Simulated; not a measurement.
# Te2Mo (layers cut from the bulk crystal): the gap up the ladder of methods, part 2 of 2

What gap does each level of theory give for Te2Mo (layers cut from the bulk crystal), and in what time?

Density functionals, hybrids and G0W0, plane waves, PAW. Known limits of the many-body steps: finite bands, screening cutoff and k mesh; no spin-orbit coupling in G0W0.

So far. Step 5 (HSE06 on the 6×6×1 mesh): Over mesh and listed points the gap is 1.729 eV, from k = (0.333, 0.333, 0.000) to k = (0.167, 0.167, 0.000). The least direct gap found is 1.800 eV, at k = (0.333, 0.333, 0.000). HSE06 against PBEsol: 1.729 − 1.271 = +0.458 eV, with the same mesh, files and cutoff, and both edges at the same k points.

In doubt: masses and optical values from hybrid runs of this build are listed as unsure (step 7), which bears on the screening that GW takes from such a start.

**7. G0W0@HSE06, 9×9×1 mesh, 330 empty bands, screening to 60 eV**

This step: G0W0 on HSE06, plane waves, PAW.

input.yaml reads:

```yaml
crystal:
  lattice:
    - [3.4442427173, 0.0, 0.0]
    - [-1.7221213586, 2.98280169, 0.0]
    - [0.0, 0.0, 30.5]
  atoms:
    - { symbol: Te, position: [0.3333333333, 0.6666666667, 0.4404695171] }
    - { symbol: Mo, position: [0.6666666667, 0.3333333333, 0.5] }
    - { symbol: Te, position: [0.3333333333, 0.6666666667, 0.5595304829] }
  periodic: [true, true, false]
kpoints:
  mp_grid: { grid: [9, 9, 1] }
hamiltonian:
  xc: hse06
scf:
  occupations: { method: fixed }
gw:
  n_empty_bands: 330
  ecut_chi: 60
  qp_bands: [v2, c2]
  qp_kpoints: band_edges
  screening: { model: contour_deformation }
```

Started as:

```bash
$ dft run input.yaml --threads 32 --pin off --max-ram 129024MiB --backend cuda --events-out ev --progress --plain --runs-dir out --devices 1 --max-vram 157GiB  # rebuilt from the run's record
```

Numbers of over 12 decimals in the logs are rounded to 6 here.

The log of the run:

```text
GPUs: using 1 of 1 available (devices: 1).
[...]
Crystal: 3 atoms, lattice volume = 313.342 Å³
Basis set: ecut = 420 eV, 6089 PW (Γ)
Bands: 28, of which v1, the nominal top of the filled ones, is band 23 counted from 1 (22 counted from 0)
Symmetry: 12 space group operations
[...]
k-points: 12 of 81 (time reversal used)
[...]
2    23     -6.1092   -18.2427     0.9857   -17.5359  0.7311    -5.8321    -5.8303  root
     2    24     -3.0068   -12.3798    -3.3517   -16.1856  0.7473    -2.5471    -2.5526  root
     2    25     -2.2599   -13.0412    -3.5046   -17.0762  0.7541    -1.7220    -1.7296  root
[...]
11    22     -7.3230   -18.3362     1.9033   -16.6394  0.7282    -7.1178    -7.1164  root
    11    23     -5.1379   -18.0162     0.3844   -17.8903  0.7357    -4.8806    -4.8794  root
    11    24     -3.3403   -15.1206    -3.5112   -19.2071  0.7302    -2.7566    -2.7650  root
    11    25     -2.8477   -12.5935    -3.4352   -16.5431  0.7522    -2.3267    -2.3333  root
```

Elapsed: 29 s, on 1 × NVIDIA GB200 with 32 threads of Arm Neoverse V2, shared host; peak memory 2.6 GiB; 96 s of CPU time.

This step gave:

```
bands summed                                    : 353
plane waves in the screening matrix             : 327
G0W0 gap over the corrected points              : 1.999 eV
k of the valence top                            : 0.3333, 0.3333, 0
k of the conduction bottom                      : 0.1111, 0.2222, 0
starting gap on the mesh                        : 1.772 eV
Z at the valence top                            : 0.7357
Z at the conduction bottom                      : 0.7485
least direct G0W0 gap over the corrected points : 2.114 eV
```

Over 11 of 12 irreducible mesh points the G0W0 gap is 1.999 eV, from k = (0.333, 0.333, 0.000) to k = (0.111, 0.222, 0.000). The HSE06 gap of this run on the mesh is 1.772 eV. Other states bound it: the two that bound the G0W0 gap lie 1.774 eV apart in HSE06, so state for state the correction is 1.999 − 1.774 = +0.225 eV, while gap against gap it is 1.999 − 1.772 = +0.227 eV. G0W0@HSE06 against G0W0@PBEsol with 734 bands: 1.999 − 1.756 = +0.243 eV. The runs also differ in empty bands (711 and 330) and screening cutoff (eV) (100.0 and 60), so how much of this comes from the start alone is not known.

**8. Gap and time by level**

Each gap is the least one over the points named; times are wall times on shared hosts, not benchmarks. A G0W0 time includes the run's own self-consistent start. Runs with listed points see these and the mesh alone, so an edge that moves elsewhere is missed. Rows marked * are further runs, not shown as steps, whose inputs differ from the G0W0 step on the same start in the columns given; solver thresholds can differ too.

```csv
level,mesh,"files, cutoff","bands summed, screening",points,gap (eV),valence top,conduction bottom,least direct gap (eV),time
PBEsol,6×6×1,"soft_2 PAW, 420 eV",-,mesh and path,1.271,"(0.333, 0.333, 0.000)","(0.167, 0.167, 0.000)",1.320,1.6 s
PBEsol+SOC,6×6×1,"soft_2 PAW, 420 eV",-,mesh and listed points,1.119,"(0.333, 0.333, 0.000)","(0.167, 0.167, 0.000)",1.183,1.7 s
r2SCAN,6×6×1,"soft_2 PAW, 500 eV",-,mesh and listed points,1.385,"(0.333, 0.333, 0.000)","(0.167, 0.167, 0.000)",1.410,1.7 s
HSE06,6×6×1,"soft_2 PAW, 420 eV",-,mesh and listed points,1.729,"(0.333, 0.333, 0.000)","(0.167, 0.167, 0.000)",1.800,4.5 s
G0W0@PBEsol*,9×9×1,"soft_2 PAW, 420 eV","313, 55 eV",10 of 12 irreducible mesh points,1.741,"(0.333, 0.333, 0.000)","(0.111, 0.222, 0.000)",1.888,8.1 s
G0W0@PBEsol,9×9×1,"soft_2 PAW, 420 eV","734, 100 eV",10 of 12 irreducible mesh points,1.756,"(0.333, 0.333, 0.000)","(0.111, 0.222, 0.000)",1.886,32 s
G0W0@HSE06,9×9×1,"soft_2 PAW, 420 eV","353, 60 eV",11 of 12 irreducible mesh points,1.999,"(0.333, 0.333, 0.000)","(0.111, 0.222, 0.000)",2.114,29 s
```

**9. Summary of results**

- PBEsol, over mesh and path: 1.271 eV
- PBEsol+SOC, over mesh and listed points: 1.119 eV
- r2SCAN, over mesh and listed points: 1.385 eV
- HSE06, over mesh and listed points: 1.729 eV
- G0W0@PBEsol (734 bands, 9×9×1), over 10 of 12 irreducible mesh points: 1.756 eV
- G0W0@HSE06, over 11 of 12 irreducible mesh points: 1.999 eV
- known limits: finite bands, screening cutoff and k mesh; no spin-orbit coupling in G0W0

**Reading.** The rows run from 1.119 eV (PBEsol+SOC) to 1.999 eV (G0W0@HSE06). They differ in mesh, plane-wave cutoff, bands and screening cutoff of G0W0 and the points over which the gap was sought as well as in level, so only pairs that share these are like for like. PBEsol+SOC against PBEsol: 1.119 − 1.271 = −0.152 eV, with the same mesh, set of files (read in its fully relativistic form for the spin-orbit run) and cutoff, and both edges at the same k points. The spin-orbit run sees mesh and listed points alone, so its gap is an upper bound: the coupling can move an edge off these points, the more so as this crystal has no centre of inversion, and the change over the zone, its sign included where it is small, is not known. HSE06 against PBEsol: 1.729 − 1.271 = +0.458 eV, with the same mesh, files and cutoff, and both edges at the same k points. G0W0@PBEsol (734 bands, 9×9×1) moves the gap of its own start on the mesh by 1.756 − 1.310 = +0.446 eV, between the same two levels. Over mesh and path, PBEsol puts the conduction bottom at k = (0.167, 0.167, 0.000), where no G0W0 correction was computed. The G0W0 gap over the whole zone is therefore not known from this run; at its settings it can only be equal to or under the 1.756 eV found, and no correction is carried over from another point. For the start itself the gap is 1.271 eV over mesh and path and 1.310 eV on the mesh of the G0W0 run, in runs that differ in mesh (6×6×1 and 9×9×1). G0W0@HSE06 moves the gap of its own start on the mesh by 1.999 − 1.772 = +0.227 eV, with other states at the edges (they lie 1.774 eV apart at the start). Over mesh and listed points, HSE06 puts the conduction bottom at k = (0.167, 0.167, 0.000), where no G0W0 correction was computed. The G0W0 gap over the whole zone is therefore not known from this run; at its settings it can only be equal to or under the 1.999 eV found, and no correction is carried over from another point. For the start itself the gap is 1.729 eV over mesh and listed points and 1.772 eV on the mesh of the G0W0 run, in runs that differ in mesh (6×6×1 and 9×9×1). What spin-orbit coupling does to the G0W0 levels was not computed, so no sum with the G0W0 gap is formed. For G0W0@PBEsol: from 313 bands and 55 eV to 734 bands and 100 eV the gap moves by 1.756 − 1.741 = +0.015 eV; bands and screening cutoff rise together, so their parts are not told apart. Two runs can't test a law of convergence, so the limit is not known. The other G0W0 rows are shown at one basis each (353 bands), so their distance from the limit is not known here. The G0W0 runs are scalar-relativistic. No pair of G0W0 runs that differ in the mesh alone is shown (9×9×1 is a supercell whose nearest images lie 31 Å apart), so the error from the mesh is not known here. G0W0 is shown with one set of atomic data (soft_2 PAW), so the error from the files is not known here.

[Paths, hosts, dates, memory and timing lines, banners, echoed tables and standing remarks are left out of the program output.]

[Logs are printed without paths, hosts, clocks, repeated set-up lines and the standing remarks that a program may print on its own settings, such as how far it seeks lower states.]

[Runs of the session that timed out or met a known fault of the program may be left out.]

[Cells called generated may have been cut or substituted from an entry of the Crystallography Open Database or the Materials Project.]

[Hosts, paths, dates, database ids (printed as entryN), source tags and the programs' standing remarks are cut or masked in the printed files.]
